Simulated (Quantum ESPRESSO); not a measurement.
## BaMn2Sb2: which magnetic order is lowest

Wanted: the moments of BaMn2Sb2 and the energy of each order that was tried.

Program: Quantum ESPRESSO 7.5. Level of theory: PBE; plane waves with GBRV 1.5 PBE potentials, no spin-orbit coupling. Results are calculated unless marked as measured.

This is a report of a sequence of runs, with most program output left out.

### Step 1. Set-up

Symmetry: I4/mmm, No. 139, tetragonal system. Conventional cell: a = 4.530 Å, b = 4.530 Å, c = 12.944 Å, α = 90.00°, β = 90.00°, γ = 90.00°. Nearest to Ba lie 8 Sb at 3.66 Å and 8 Mn at 3.95 Å. Nearest to Mn lie 4 Sb at 2.70 Å and 4 Mn at 3.20 Å and 4 Ba at 3.95 Å. Nearest to Sb lie 4 Mn at 2.70 Å and 1 Sb at 3.53 Å and 4 Ba at 3.66 Å. Farther neighbours are not listed.

The cell comes from Materials Project 2023-11-01, a database of computed structures, and need not be the stable phase.

### Step 2. Run 1, typed as ferro ++

The signs are those of the starting moments on the seeded atoms, the atoms that are given a moment.

pw.in

```
&CONTROL
  calculation = 'scf'
  prefix = 'pwscf'
  outdir = './tmp'
  pseudo_dir = './pseudo'
  disk_io = 'nowf'
/
&SYSTEM
  ibrav = 0
  celldm(1) = 8
  nat = 5
  ntyp = 3
  ecutwfc = 40
  ecutrho = 280
  nbnd = 49
  occupations = 'smearing'
  smearing = 'fd'
  degauss = 0.00367493
  nspin = 2
  starting_magnetization(1) = 0
  starting_magnetization(2) = 0.2333
  starting_magnetization(3) = 0
/
&ELECTRONS
  conv_thr = 1d-08
  electron_maxstep = 150
  mixing_beta = 0.3
/
ATOMIC_SPECIES
Ba    137.3270 ba_pbe_v1.uspp.F.UPF
Mn     54.9380 mn_pbe_v1.5.uspp.F.UPF
Sb    121.7600 sb_pbe_v1.4.uspp.F.UPF
CELL_PARAMETERS alat
  -0.5350648500468    0.5350648500468    1.5287676478349
   0.5350648500468   -0.5350648500468    1.5287676478349
   0.5350648500468    0.5350648500468   -1.5287676478349
ATOMIC_POSITIONS crystal
Ba      0.0000000000    0.0000000000    0.0000000000
Mn      0.7500000000    0.2500000000    0.5000000000
Mn      0.2500000000    0.7500000000    0.5000000000
Sb      0.6362330000    0.6362330000    0.0000000000
Sb      0.3637670000    0.3637670000    0.0000000000
K_POINTS automatic
10 10 10 0 0 0
```

Started as:

```bash
OMP_NUM_THREADS=1 mpirun -n 8 pw.x -nk 8 -in pw.in > pw.out
```

Elapsed: 5.4 min, on 8 MPI ranks of Arm Neoverse V1, shared host; peak memory 2.1 GiB; 42 min of CPU time.

Spin moment in the atom's sphere by atom:

```
atom  spin moment in the atom's sphere (μB)
 Ba1                                   0.05
 Mn2                                   3.61
 Mn3                                   3.61
 Sb4                                  -0.06
 Sb5                                  -0.06
```

Numbers from this step:

* smearing term TS: 0.03711 eV
* magnetization: 7.635 μB
* absolute magnetization: 8.106 μB
* final state: ferromagnetic

Spin density in the ac plane of the conventional cell at fractional y = 0.000, with atoms of Ba and Mn and Sb within 0.2 Å of it.

Ten even steps from '_' (0.0 e/Å³) to '@' (4.7 e/Å³), each cell a mean:
```
____________________________
____________________________
____________________________
____________________________
____________....____________
__________::##@@==..________
__________..++##--__________
____________________________
____________________________
____________________________
____________________________
____________________________
____________________________
____________________________
____________________________
____________________________
____________....____________
__________::%%@@==..________
__________..++##--__________
____________________________
____________________________
____________________________
____________________________
____________________________
```
Columns run along a (4.5 Å), rows up along c (12.9 Å), edges of the conventional cell, whose origin can differ from the input's. Atoms in or near the plane, at fractional coordinates: Ba at (0.00, 0.00), Mn at (0.50, 0.75), Mn at (0.50, 0.25), Sb at (0.00, 0.64), Sb at (0.00, 0.36).

Valence density in the ac plane of the conventional cell at fractional y = 0.000, with atoms of Ba and Mn and Sb within 0.2 Å of it. It is the smooth field of the valence electrons, not physical close to the nuclei.

Ten steps, logarithmic in the rise over the least value, from '0' (-1 e/Å³) to '9' (15 e/Å³), each cell a mean:
```
45543333334554
55433333333445
33333333333333
33333333333333
33333466543333
33334799954333
44444699854444
76444445444457
98644333334579
87543333334467
44433333333344
33333333333333
33333333333333
54433333333445
97543333334468
98544333334479
65444466544445
44334799954334
33334699853333
33333445433333
33333333333333
44333333333334
55443333333455
05543333334553
```
Columns run along a (4.5 Å), rows up along c (12.9 Å), edges of the conventional cell, whose origin can differ from the input's. Atoms in or near the plane, at fractional coordinates: Ba at (0.00, 0.00), Mn at (0.50, 0.75), Mn at (0.50, 0.25), Sb at (0.00, 0.64), Sb at (0.00, 0.36).

### Step 3. Run 2, typed as antiferro +−

Edit pw.in of step 2 so:

```diff
@@ -11,6 +11,6 @@
   nat = 5
-  ntyp = 3
+  ntyp = 4
   ecutwfc = 40
   ecutrho = 280
-  nbnd = 49
+  nbnd = 45
   occupations = 'smearing'
@@ -21,3 +21,4 @@
   starting_magnetization(2) = 0.2333
-  starting_magnetization(3) = 0
+  starting_magnetization(3) = -0.2333
+  starting_magnetization(4) = 0
 /
@@ -30,3 +31,4 @@
 Ba    137.3270 ba_pbe_v1.uspp.F.UPF
-Mn     54.9380 mn_pbe_v1.5.uspp.F.UPF
+Mn1    54.9380 mn_pbe_v1.5.uspp.F.UPF
+Mn2    54.9380 mn_pbe_v1.5.uspp.F.UPF
 Sb    121.7600 sb_pbe_v1.4.uspp.F.UPF
@@ -38,4 +40,4 @@
 Ba      0.0000000000    0.0000000000    0.0000000000
-Mn      0.7500000000    0.2500000000    0.5000000000
-Mn      0.2500000000    0.7500000000    0.5000000000
+Mn1     0.7500000000    0.2500000000    0.5000000000
+Mn2     0.2500000000    0.7500000000    0.5000000000
 Sb      0.6362330000    0.6362330000    0.0000000000
```

The job ended after 5.8 min (8 MPI ranks; peak memory 2.2 GiB).

Spin moment in the atom's sphere by atom:

```
atom  spin moment in the atom's sphere (μB)
 Ba1                                   0.00
 Mn2                                   3.69
 Mn3                                  -3.69
 Sb4                                   0.00
 Sb5                                   0.00
```

Numbers from this step:

```yaml
smearing_term_ts: 0.003907 eV
magnetization: 0 μB
absolute_magnetization: 8.279 μB
final_state: antiferromagnetic
```

Spin density in the ac plane of the conventional cell at fractional y = 0.000, with atoms of Ba and Mn and Sb within 0.2 Å of it.

Ten even steps from '_' (-4.7 e/Å³) to '@' (4.6 e/Å³), each cell a mean:
```
++++++++++++++++++++++++++++
++++++++++++++++++++++++++++
++++++++++++++++++++++++++++
++++++++++++++++++++++++++++
++++++++++++++++++++++++++++
++++++++++**%%@@##++++++++++
++++++++++++##%%**++++++++++
++++++++++++++++++++++++++++
++++++++++++++++++++++++++++
++++++++++++++++++++++++++++
++++++++++++++++++++++++++++
++++++++++++++++++++++++++++
++++++++++++++++++++++++++++
++++++++++++++++++++++++++++
++++++++++++++++++++++++++++
++++++++++++====++++++++++++
++++++++============++++++++
++++++====--____::====++++++
++++++======::..--====++++++
++++++++==============++++++
++++++++++++++++++++++++++++
++++++++++++++++++++++++++++
++++++++++++++++++++++++++++
++++++++++++++++++++++++++++
```
Columns run along a (4.5 Å), rows up along c (12.9 Å), edges of the conventional cell, whose origin can differ from the input's. Atoms in or near the plane, at fractional coordinates: Ba at (0.00, 0.00), Mn at (0.50, 0.75), Mn at (0.50, 0.25), Sb at (0.00, 0.64), Sb at (0.00, 0.36).

Valence density in the ac plane of the conventional cell at fractional y = 0.000, with atoms of Ba and Mn and Sb within 0.2 Å of it. It is the smooth field of the valence electrons, not physical close to the nuclei.

Values in e/Å³, 24 rows by 14 columns, each cell a mean:
```
 0  1  1  1  0  0  0  0  0  0  0  1  1  1
 1  1  0  0  0  0  0  0  0  0  0  0  1  1
 0  0  0  0  0  0  0  0  0  0  0  0  0  0
 0  0  0  0  0  0  0  0  0  0  0  0  0  0
 0  0  0  0  0  1  2  3  1  0  0  0  0  0
 0  0  0  0  1  4 15 14 10  1  0  0  0  0
 0  0  0  0  1  3 11 12  7  1  0  0  0  0
 4  2  1  0  0  0  1  1  1  0  0  1  1  4
15  8  2  0  0  0  0  0  0  0  0  1  4 12
 6  3  1  0  0  0  0  0  0  0  0  1  2  5
 1  0  0  0  0  0  0  0  0  0  0  0  0  1
 0  0  0  0  0  0  0  0  0  0  0  0  0  0
 0  0  0  0  0  0  0  0  0  0  0  0  0  0
 1  1  0  0  0  0  0  0  0  0  0  0  1  1
10  5  1  0  0  0  0  0  0  0  0  1  3  8
13  7  2  0  0  0  0  0  0  0  0  1  4 10
 2  1  1  0  0  1  2  3  1  0  0  0  1  2
 0  0  0  0  1  4 15 14 10  1  0  0  0  0
 0  0  0  0  0  3 11 12  7  1  0  0  0  0
 0  0  0  0  0  0  1  1  1  0  0  0  0  0
 0  0  0  0  0  0  0  0  0  0  0  0  0  0
 0  0  0  0  0  0  0  0  0  0  0  0  0  0
 1  1  1  0  0  0  0  0  0  0  0  0  1  1
-1  1  1  1  0  0  0  0  0  0  0  1  1  0
```
Columns run along a (4.5 Å), rows up along c (12.9 Å), edges of the conventional cell, whose origin can differ from the input's. Atoms in or near the plane, at fractional coordinates: Ba at (0.00, 0.00), Mn at (0.50, 0.75), Mn at (0.50, 0.25), Sb at (0.00, 0.64), Sb at (0.00, 0.36).

### Step 4. Run 3 (antiferro q=(0,1/2,0) +−+−)

The cell is doubled to 10 atoms to hold this order. The wavevector q is in fractions of the reciprocal vectors of the crystal's primitive cell, as the cells of these inputs are built from it; moments change sign between cells as cos(2π q·R).

pw.in

```
&CONTROL
  calculation = 'scf'
  prefix = 'pwscf'
  outdir = './tmp'
  pseudo_dir = './pseudo'
  disk_io = 'nowf'
/
&SYSTEM
  ibrav = 0
  celldm(1) = 8
  nat = 10
  ntyp = 4
  ecutwfc = 40
  ecutrho = 280
  nbnd = 86
  occupations = 'smearing'
  smearing = 'fd'
  degauss = 0.00367493
  nspin = 2
  starting_magnetization(1) = 0
  starting_magnetization(2) = 0.2333
  starting_magnetization(3) = -0.2333
  starting_magnetization(4) = 0
/
&ELECTRONS
  conv_thr = 2d-08
  electron_maxstep = 150
  mixing_beta = 0.3
/
ATOMIC_SPECIES
Ba    137.3270 ba_pbe_v1.uspp.F.UPF
Mn1    54.9380 mn_pbe_v1.5.uspp.F.UPF
Mn2    54.9380 mn_pbe_v1.5.uspp.F.UPF
Sb    121.7600 sb_pbe_v1.4.uspp.F.UPF
CELL_PARAMETERS alat
  -0.5350648500468    0.5350648500468    1.5287676478349
   1.0701297000936   -1.0701297000936    3.0575352956698
   0.5350648500468    0.5350648500468   -1.5287676478349
ATOMIC_POSITIONS crystal
Ba      0.0000000000    0.0000000000    0.0000000000
Ba      0.0000000000    0.5000000000    0.0000000000
Mn1     0.7500000000    0.1250000000    0.5000000000
Mn2     0.7500000000    0.6250000000    0.5000000000
Mn1     0.2500000000    0.3750000000    0.5000000000
Mn2     0.2500000000    0.8750000000    0.5000000000
Sb      0.6362330000    0.3181165000    0.0000000000
Sb      0.6362330000    0.8181165000    0.0000000000
Sb      0.3637670000    0.1818835000    0.0000000000
Sb      0.3637670000    0.6818835000    0.0000000000
K_POINTS automatic
10 5 10 0 0 0
```

Wall time 38 min (8 MPI ranks); peak memory 5.9 GiB.

Spin moment in the atom's sphere by atom:

```
atom  spin moment in the atom's sphere (μB)
 Ba1                                   0.00
 Ba2                                   0.00
 Mn3                                   3.68
 Mn4                                  -3.68
 Mn5                                   3.68
 Mn6                                  -3.68
 Sb7                                   0.00
 Sb8                                   0.00
 Sb9                                   0.00
Sb10                                   0.00
```

Numbers from this step:

- smearing term TS: 0.05341 eV
- magnetization: 0 μB
- absolute magnetization: 16.37 μB
- final state: antiferromagnetic

### Step 5. Run 4, typed as no spin polarisation

pw.in

```
&CONTROL
  calculation = 'scf'
  prefix = 'pwscf'
  outdir = './tmp'
  pseudo_dir = './pseudo'
  disk_io = 'nowf'
/
&SYSTEM
  ibrav = 0
  celldm(1) = 8
  nat = 5
  ntyp = 3
  ecutwfc = 40
  ecutrho = 280
  nbnd = 45
  occupations = 'smearing'
  smearing = 'fd'
  degauss = 0.00367493
/
&ELECTRONS
  conv_thr = 1d-08
  electron_maxstep = 150
  mixing_beta = 0.3
/
ATOMIC_SPECIES
Ba    137.3270 ba_pbe_v1.uspp.F.UPF
Mn     54.9380 mn_pbe_v1.5.uspp.F.UPF
Sb    121.7600 sb_pbe_v1.4.uspp.F.UPF
CELL_PARAMETERS alat
  -0.5350648500468    0.5350648500468    1.5287676478349
   0.5350648500468   -0.5350648500468    1.5287676478349
   0.5350648500468    0.5350648500468   -1.5287676478349
ATOMIC_POSITIONS crystal
Ba      0.0000000000    0.0000000000    0.0000000000
Mn      0.7500000000    0.2500000000    0.5000000000
Mn      0.2500000000    0.7500000000    0.5000000000
Sb      0.6362330000    0.6362330000    0.0000000000
Sb      0.3637670000    0.3637670000    0.0000000000
K_POINTS automatic
10 10 10 0 0 0
```

Wall time 2.3 min (8 MPI ranks); peak memory 1.5 GiB.

This step gave:

| Quantity | Value |
| --- | --- |
| smearing term TS | 0.1032 eV |
| final state | non-magnetic (no spin polarisation) |

### Step 6. Energies of the orders

An order is kept where moments of 0.15 μB or more survive with the typed signs; meshes match where a doubled cell samples the same k points as the first cell.

Orders:

```
                     start        final state  typed order kept  energy over the lowest (meV a seeded atom)  largest site moment (μB)  net moment (μB a cell of the first run)  mesh matched  CPU time (s)
                  ferro ++      ferromagnetic               yes                                       237.6                     3.607                                    7.635           yes          2536
              antiferro +-  antiferromagnetic               yes                                           0                     3.693                                        0           yes          2745
antiferro q=(0,1/2,0) +-+-  antiferromagnetic               yes                                       131.8                     3.681                                        0           yes         18035
      no spin polarisation       non-magnetic                 -                                        1232                         0                                        0           yes          1108
```

### Step 7. A Heisenberg model

E = −Σ J e·e over ordered pairs of unit vectors, so each pair counts twice. As many shells are taken as there are differences of energy, so the couplings are solved for and no residual tests the model; further shells are folded in, and shells whose pairs keep their relative signs in all orders cancel and are not probed. Couplings from the energies:

```
 pair  distance (Å)  neighbours an atom  J (meV)
Mn-Mn         3.203                   4    -29.7
Mn-Mn          4.53                   4    3.249
```

### Step 8. Outcome

- lowest state found: antiferromagnetic (from antiferro +-)
- largest site moment: 3.69 μB
- next state with moments: antiferromagnetic, 132 meV a seeded atom higher
- state without moments: 1232 meV a seeded atom higher
- J of the weightiest shell (Mn-Mn, 3.20 Å; E = −Σ J e·e, ordered pairs): -29.7 meV

Forming the moments gains more than four times the spread of the orders, as local moments do. The largest moment changes by 2.3 % between the kept orders, as for well localised moments. Only these 4 starts were compared; other wavevectors, canted and longer-period orders were not.

[Logs and program files are shortened in this print: banners, set-up blocks, solver, clock and traceback lines can be left out without a mark of their own.]

[Logs are printed without paths, hosts, clocks, repeated set-up lines and the standing remarks that a program may print on its own settings, such as how far it seeks lower states.]

[Hosts, paths, dates, database ids (printed as entryN), source tags and the programs' standing remarks are cut or masked in the printed files.]

[Where a cell is said to come from a database of computed structures, the database is the Materials Project.]
